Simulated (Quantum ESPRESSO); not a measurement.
# Angle-resolved view of trilayer ABC graphene, part 5 of 7

Aim: the bands that angle-resolved photoemission would see on trilayer ABC graphene, and the vacuum level.

What experiments report for this system:
- Work function, 3 ML region: 4.45 eV (threshold X-PEEM, erfc fit, Schottky corrected; furnace (CCS) grown on 6H-SiC(000-1), 3 ML region; local micron-scale region on SiC; graphene electron-doped by interface charge transfer; Schottky-corrected threshold). “Microscopic correlation between chemical and electronic states in epitaxial graphene on SiC(000-1)”, 2011, arxiv:1104.1359.

Quantum ESPRESSO 7.5; DFT, PBEsol, plane waves, ultrasoft GBRV pseudopotentials, scalar-relativistic.

So far, work function, upper face (eV): step 5 (planar potential and vacuum level) 4.34.

## (7) Constant-energy maps: self-consistent run

Analysers record intensity over the zone at fixed energy, so the same weights are taken on a square grid of wave vectors.

scf.in reads:

```
&control
  calculation = 'scf'
  prefix = 'pes'
  outdir = './tmp'
  pseudo_dir = './pp'
  tprnfor = .true.
/
&system
  ibrav = 0
  nat = 6
  ntyp = 1
  ecutwfc = 40.0
  ecutrho = 200.0
  occupations = 'smearing'
  nbnd = 20
  smearing = 'fd'
  degauss = 0.00367
/
&electrons
  conv_thr = 6e-09
  mixing_beta = 0.3
  electron_maxstep = 120
  mixing_mode = 'local-TF'
/
ATOMIC_SPECIES
C 12.0110 c_pbesol_v1.2.uspp.F.UPF
CELL_PARAMETERS angstrom
 2.456057480 0.000000000 0.000000000
 -1.228028740 2.127007180 0.000000000
 0.000000000 0.000000000 21.747576000
ATOMIC_POSITIONS crystal
C 0.000000000 0.000000000 0.653904770
C 0.333333330 0.666666670 0.653880400
C 0.333333330 0.666666670 0.500026090
C 0.666666670 0.333333330 0.499973910
C 0.666666670 0.333333330 0.346119600
C 0.000000000 0.000000000 0.346095230
K_POINTS automatic
18 18 1 0 0 0
```

On the command line:

```sh
> OMP_NUM_THREADS=1 mpirun -n 8 pw.x -nk 8 -in scf.in > scf.out
```

What it wrote:

```text
[banner, memory and clock lines left out]
Program PWSCF v.7.5 starts

          URL

     Message from routine setup:
     using ibrav=0 with symmetry is DISCOURAGED, use correct ibrav instead

     G-vector sticks info

     bravais-lattice index     =            0
     lattice parameter (alat)  =       4.6413  a.u.
     unit-cell volume          =     766.6814 (a.u.)^3
     number of atoms/cell      =            6
     number of atomic types    =            1
     number of electrons       =        24.00
     number of Kohn-Sham states=           20
     kinetic-energy cutoff     =      40.0000  Ry
     charge density cutoff     =     200.0000  Ry
     scf convergence threshold =      6.0E-09
     mixing beta               =       0.3000
     number of iterations used =            8  local-TF  mixing
     Exchange-correlation= SLA  PW   PSX  PSC
                           (   1   4  10   8   0   0   0)

     celldm(1)=   4.641276  celldm(2)=   0.000000  celldm(3)=   0.000000
     celldm(4)=   0.000000  celldm(5)=   0.000000  celldm(6)=   0.000000

     crystal axes: (cart. coord. in units of alat)
               a(1) = (   1.000000   0.000000   0.000000 )
               a(2) = (  -0.500000   0.866025   0.000000 )
               a(3) = (   0.000000   0.000000   8.854669 )

     reciprocal axes: (cart. coord. in units 2 pi/alat)
               b(1) = (  1.000000  0.577351 -0.000000 )
               b(2) = (  0.000000  1.154701  0.000000 )
               b(3) = (  0.000000 -0.000000  0.112935 )

     PseudoPot. # 1 for C  read from file:
     ./pp/c_pbesol_v1.2.uspp.F.UPF
     Pseudo is Ultrasoft + core correction, Zval =  4.0
     Generated by new atomic code, or converted to UPF format
     Using radial grid of  721 points,  4 beta functions with:
                l(1) =   0
                l(2) =   0
                l(3) =   1
                l(4) =   1
     Q(r) pseudized with  8 coefficients,  rinner =    1.100   1.100   1.100

     atomic species   valence    mass     pseudopotential
     C                 4.00    12.01100     C ( 1.00)

     12 Sym. Ops., with inversion, found

   Cartesian axes

     site n.     atom                  positions (alat units)
         1        C      tau(   1) = (   0.0000000   0.0000000   5.7901103  )
         2        C      tau(   2) = (  -0.0000000   0.5773500   5.7898945  )
         3        C      tau(   3) = (  -0.0000000   0.5773500   4.4275655  )
         4        C      tau(   4) = (   0.5000000   0.2886750   4.4271035  )
         5        C      tau(   5) = (   0.5000000   0.2886750   3.0647745  )
         6        C      tau(   6) = (   0.0000000   0.0000000   3.0645587  )

     number of k points=    37  Fermi-Dirac smearing, width (Ry)=  0.0037
                       cart. coord. in units 2pi/alat
        k(    1) = (   0.0000000   0.0000000   0.0000000), wk =   0.0061728
        k(    2) = (   0.0000000   0.0641501   0.0000000), wk =   0.0370370
        k(    3) = (   0.0000000   0.1283001   0.0000000), wk =   0.0370370
        k(    4) = (   0.0000000   0.1924502   0.0000000), wk =   0.0370370
        k(    5) = (   0.0000000   0.2566002   0.0000000), wk =   0.0370370
        k(    6) = (   0.0000000   0.3207503   0.0000000), wk =   0.0370370
        k(    7) = (   0.0000000   0.3849004   0.0000000), wk =   0.0370370
        k(    8) = (   0.0000000   0.4490504   0.0000000), wk =   0.0370370
        k(    9) = (   0.0000000   0.5132005   0.0000000), wk =   0.0370370
        k(   10) = (   0.0000000  -0.5773505   0.0000000), wk =   0.0185185
        k(   11) = (   0.0555556   0.0962251   0.0000000), wk =   0.0370370
        k(   12) = (   0.0555556   0.1603751   0.0000000), wk =   0.0740741
        k(   13) = (   0.0555556   0.2245252   0.0000000), wk =   0.0740741
        k(   14) = (   0.0555556   0.2886753   0.0000000), wk =   0.0740741
        k(   15) = (   0.0555556   0.3528253   0.0000000), wk =   0.0740741
        k(   16) = (   0.0555556   0.4169754   0.0000000), wk =   0.0740741
[...]
k(   30) = (   0.1666667   0.5452755   0.0000000), wk =   0.0740741
        k(   31) = (   0.2222222   0.3849004   0.0000000), wk =   0.0370370
        k(   32) = (   0.2222222   0.4490504   0.0000000), wk =   0.0740741
        k(   33) = (   0.2222222   0.5132005   0.0000000), wk =   0.0740741
        k(   34) = (   0.2222222   0.5773505   0.0000000), wk =   0.0370370
        k(   35) = (   0.2777778   0.4811254   0.0000000), wk =   0.0370370
        k(   36) = (   0.2777778   0.5452755   0.0000000), wk =   0.0740741
        k(   37) = (   0.3333333   0.5773505   0.0000000), wk =   0.0123457

     Dense  grid:    36713 G-vectors     FFT dimensions: (  24,  24, 192)

     Smooth grid:    26313 G-vectors     FFT dimensions: (  20,  20, 180)

     Initial potential from superposition of free atoms

     starting charge      23.9998, renormalised to      24.0000

     negative rho (up, down):  3.371E-04 0.000E+00
     Starting wfcs are   24 randomized atomic wfcs

     per-process dynamical memory:    31.0 Mb

     Self-consistent Calculation

     iteration #  1     ecut=    40.00 Ry     beta= 0.30
     Davidson diagonalization with overlap
     ethr =  1.00E-02,  avg # of iterations =  5.2

     negative rho (up, down):  2.621E-06 0.000E+00

     total energy              =     -69.02009351 Ry
     estimated scf accuracy    <       0.58006982 Ry

     iteration #  2     ecut=    40.00 Ry     beta= 0.30
     Davidson diagonalization with overlap
     ethr =  2.42E-03,  avg # of iterations =  1.4

     total energy              =     -68.79272861 Ry
     estimated scf accuracy    <       0.37971226 Ry

     iteration #  3     ecut=    40.00 Ry     beta= 0.30
     Davidson diagonalization with overlap
     ethr =  1.58E-03,  avg # of iterations =  3.6

     total energy              =     -68.85703487 Ry
     estimated scf accuracy    <       0.02082590 Ry

     iteration #  4     ecut=    40.00 Ry     beta= 0.30
     Davidson diagonalization with overlap
     ethr =  8.68E-05,  avg # of iterations =  6.8

     total energy              =     -68.85093814 Ry
     estimated scf accuracy    <       0.02749418 Ry

     iteration #  5     ecut=    40.00 Ry     beta= 0.30
     Davidson diagonalization with overlap
     ethr =  8.68E-05,  avg # of iterations =  4.8

     total energy              =     -68.84940012 Ry
     estimated scf accuracy    <       0.00808581 Ry

     iteration #  6     ecut=    40.00 Ry     beta= 0.30
     Davidson diagonalization with overlap
     ethr =  3.37E-05,  avg # of iterations =  6.5

[...]
ethr =  3.57E-08,  avg # of iterations =  7.4

     negative rho (up, down):  3.989E-04 0.000E+00

     total energy              =     -68.84910870 Ry
     estimated scf accuracy    <       0.00000205 Ry

     iteration # 14     ecut=    40.00 Ry     beta= 0.30
     Davidson diagonalization with overlap
     ethr =  8.55E-09,  avg # of iterations =  2.0

     negative rho (up, down):  1.624E-04 0.000E+00

     total energy              =     -68.84910649 Ry
     estimated scf accuracy    <       0.00000095 Ry

     iteration # 15     ecut=    40.00 Ry     beta= 0.30
     Davidson diagonalization with overlap
     ethr =  3.94E-09,  avg # of iterations =  4.4

     negative rho (up, down):  1.482E-04 0.000E+00

     total energy              =     -68.84910660 Ry
     estimated scf accuracy    <       0.00000006 Ry

     iteration # 16     ecut=    40.00 Ry     beta= 0.30
     Davidson diagonalization with overlap
     ethr =  2.61E-10,  avg # of iterations =  1.7

     negative rho (up, down):  1.302E-04 0.000E+00

     total energy              =     -68.84910657 Ry
     estimated scf accuracy    <       0.00000003 Ry

     iteration # 17     ecut=    40.00 Ry     beta= 0.30
     Davidson diagonalization with overlap
     ethr =  1.10E-10,  avg # of iterations =  2.0

     negative rho (up, down):  1.277E-04 0.000E+00

     total energy              =     -68.84910657 Ry
     estimated scf accuracy    <       0.00000001 Ry

     iteration # 18     ecut=    40.00 Ry     beta= 0.30
     Davidson diagonalization with overlap
     ethr =  4.96E-11,  avg # of iterations =  2.0

     negative rho (up, down):  1.285E-04 0.000E+00

     total energy              =     -68.84910656 Ry
     estimated scf accuracy    <          6.8E-09 Ry

     iteration # 19     ecut=    40.00 Ry     beta= 0.30
     Davidson diagonalization with overlap
     ethr =  2.83E-11,  avg # of iterations =  2.0

     negative rho (up, down):  1.279E-04 0.000E+00

     End of self-consistent calculation

          k = 0.0000 0.0000 0.0000 (  3311 PWs)   bands (ev):

   -18.7397 -18.6296 -18.5177  -7.4852  -6.8089  -6.0563  -2.0579  -2.0579
    -2.0519  -2.0519  -2.0449  -2.0449   4.4223   4.7053   5.3484   6.5594
     6.7356   8.9030   9.0691   9.3030

          k = 0.0000 0.0642 0.0000 (  3302 PWs)   bands (ev):

   -18.6657 -18.5561 -18.4447  -7.3952  -6.7208  -5.9704  -2.3595  -2.3508
    -2.3409  -2.2197  -2.2118  -2.2027   4.5210   4.8048   5.4474   6.6515
     6.8339   8.9944   9.1317   9.3459

          k = 0.0000 0.1283 0.0000 (  3298 PWs)   bands (ev):

   -18.4441 -18.3360 -18.2262  -7.1262  -6.4571  -5.7137  -3.1876  -3.1725
    -3.1563  -2.6471  -2.6360  -2.6236   4.8171   5.1031   5.7447   6.9281
     7.1288   9.2343   9.2710   9.4127

          k = 0.0000 0.1925 0.0000 (  3288 PWs)   bands (ev):

   -18.0760 -17.9703 -17.8630  -6.6809  -6.0212  -5.2901  -4.3765  -4.3534
    -4.3292  -3.2194  -3.2054  -3.1903   5.3100   5.5995   6.2400   7.3864
     7.6185   9.2372   9.2987   9.3932

          k = 0.0000 0.2566 0.0000 (  3294 PWs)   bands (ev):

   -17.5632 -17.4609 -17.3570  -6.0647  -5.7683  -5.7367  -5.7042  -5.4192
    -4.7065  -3.8258  -3.8098  -3.7926   5.9977   6.2906   6.9311   8.0006
     8.2845   8.7992   8.9796   9.0759

          k = 0.0000 0.3208 0.0000 (  3288 PWs)   bands (ev):

   -16.9087 -16.8107 -16.7112  -7.2477  -7.2075  -7.1663  -5.2866  -4.6627
    -4.3893  -4.3718  -4.3531  -3.9775   6.8715   7.0630   7.2705   7.4799
     7.7049   7.8383   8.7525   8.8885

          k = 0.0000 0.3849 0.0000 (  3268 PWs)   bands (ev):

   -16.1172 -16.0244 -15.9302  -8.7365  -8.6878  -8.6380  -4.8619  -4.8436
    -4.8240  -4.3659  -3.7743  -3.1313   5.5432   5.8742   6.2160   7.9325
     8.2580   8.6111   8.7216   8.8080

          k = 0.0000 0.4491 0.0000 (  3276 PWs)   bands (ev):

   -15.1973 -15.1106 -15.0227 -10.1802 -10.1236 -10.0661  -5.2155  -5.1965
    -5.1762  -3.3432  -2.8059  -2.2357   4.0099   4.3752   4.7581   8.4159
     8.5387   8.6725   9.2489   9.5733

          k = 0.0000 0.5132 0.0000 (  3272 PWs)   bands (ev):

[...]
8.4476   8.5916  10.6380  11.0110

          k = 0.0000-0.5774 0.0000 (  3292 PWs)   bands (ev):

[...]
8.4125   8.5595  12.1653  12.1788

          k = 0.0556 0.0962 0.0000 (  3301 PWs)   bands (ev):

[...]
7.0307   9.1742   9.2597   9.4584

          k = 0.0556 0.1604 0.0000 (  3297 PWs)   bands (ev):

[...]
7.4238   9.4445   9.4690   9.6606

          k = 0.0556 0.2245 0.0000 (  3292 PWs)   bands (ev):

[...]
8.0094   9.3872   9.4076   9.5179

          k = 0.0556 0.2887 0.0000 (  3296 PWs)   bands (ev):

[...]
8.1156   8.3461   8.5680   8.7863

          k = 0.0556 0.3528 0.0000 (  3272 PWs)   bands (ev):

[...]
7.7906   8.4051   9.0182   9.1618

          k = 0.0556 0.4170 0.0000 (  3282 PWs)   bands (ev):

[...]
8.7892   8.9274   9.0504   9.1237

          k = 0.0556 0.4811 0.0000 (  3289 PWs)   bands (ev):

[...]
k = 0.1667 0.5453 0.0000 (  3262 PWs)   bands (ev):

[...]
10.9508  11.1695  11.9243  12.0781

          k = 0.2222 0.3849 0.0000 (  3291 PWs)   bands (ev):

[...]
9.3970  10.0445  10.7973  11.2971

          k = 0.2222 0.4491 0.0000 (  3260 PWs)   bands (ev):

[...]
10.5600  11.1217  11.7583  11.9598

          k = 0.2222 0.5132 0.0000 (  3237 PWs)   bands (ev):

[...]
11.5766  11.7837  11.9759  12.3317

          k = 0.2222 0.5774 0.0000 (  3232 PWs)   bands (ev):

   -12.5912 -12.5542 -12.5142 -11.6899 -11.6638 -11.6432  -8.4023  -8.3633
    -8.3230  -0.6721  -0.4395  -0.1633   2.0659   2.1369   2.1585  11.7163
    11.8115  11.9106  12.3637  12.6595

          k = 0.2778 0.4811 0.0000 (  3247 PWs)   bands (ev):

   -13.4407 -13.3672 -13.2927 -10.3596 -10.3298 -10.2989  -8.8502  -8.8276
    -8.8068  -1.3350  -0.8859  -0.4183   2.4823   2.7147   2.9424  11.3803
    11.4473  11.6479  11.8092  12.9229

          k = 0.2778 0.5453 0.0000 (  3229 PWs)   bands (ev):

   -12.4724 -12.4127 -12.3526 -11.1971 -11.1597 -11.1204  -9.2959  -9.2655
    -9.2337  -0.3413  -0.0146   0.3189   1.6319   1.8206   2.0183  11.4117
    11.4945  11.5751  12.8391  13.4239

          k = 0.3333 0.5774 0.0000 (  3213 PWs)   bands (ev):

   -11.6704 -11.6704 -11.6194 -11.6180 -11.5718 -11.5718  -9.7417  -9.7417
    -9.7411   0.5726   0.5726   0.9115   0.9300   1.2675   1.2675  11.2688
    11.3603  11.3603  13.6022  13.6455

     the Fermi energy is     0.9207 ev

!    total energy              =     -68.84910656 Ry
     estimated scf accuracy    <          1.3E-09 Ry
     smearing contrib. (-TS)   =      -0.00006382 Ry
     internal energy E=F+TS    =     -68.84904274 Ry

     The total energy is F=E-TS. E is the sum of the following terms:
     one-electron contribution =    -849.09302010 Ry
     hartree contribution      =     431.03405630 Ry
     xc contribution           =     -21.66641224 Ry
     ewald contribution        =     370.87633330 Ry

     convergence has been achieved in  19 iterations

     negative rho (up, down):  1.279E-04 0.000E+00

     Forces acting on atoms (cartesian axes, Ry/au):

     atom    1 type  1   force =     0.00000000   -0.00000000    0.00092126
     atom    2 type  1   force =     0.00000000   -0.00000000    0.00089381
     atom    3 type  1   force =     0.00000000    0.00000000   -0.00001706
     atom    4 type  1   force =     0.00000000    0.00000000    0.00001706
     atom    5 type  1   force =     0.00000000    0.00000000   -0.00089381
     atom    6 type  1   force =     0.00000000   -0.00000000   -0.00092126

     Total force =     0.001815     Total SCF correction =     0.000011

     XML data file, charge density, pseudopotentials, collected wavefunctions

                                        0.00s GPU  (     530 calls)
```

It took 11 s on 8 MPI ranks of Arm Neoverse V2, shared host; 89 s of CPU time.

(Continued in part 6 of 7.)

[Logs are printed without paths, hosts, clocks, repeated set-up lines and the standing remarks that a program may print on its own settings, such as how far it seeks lower states.]

[Hosts, paths, dates, database ids (printed as entryN), source tags and the programs' standing remarks are cut or masked in the printed files.]

[Maps of the electrostatic potential energy from the unnamed code leave out the sawtooth potential of an applied field or a dipole correction, so their vacuum need not be flat; work functions include it.]
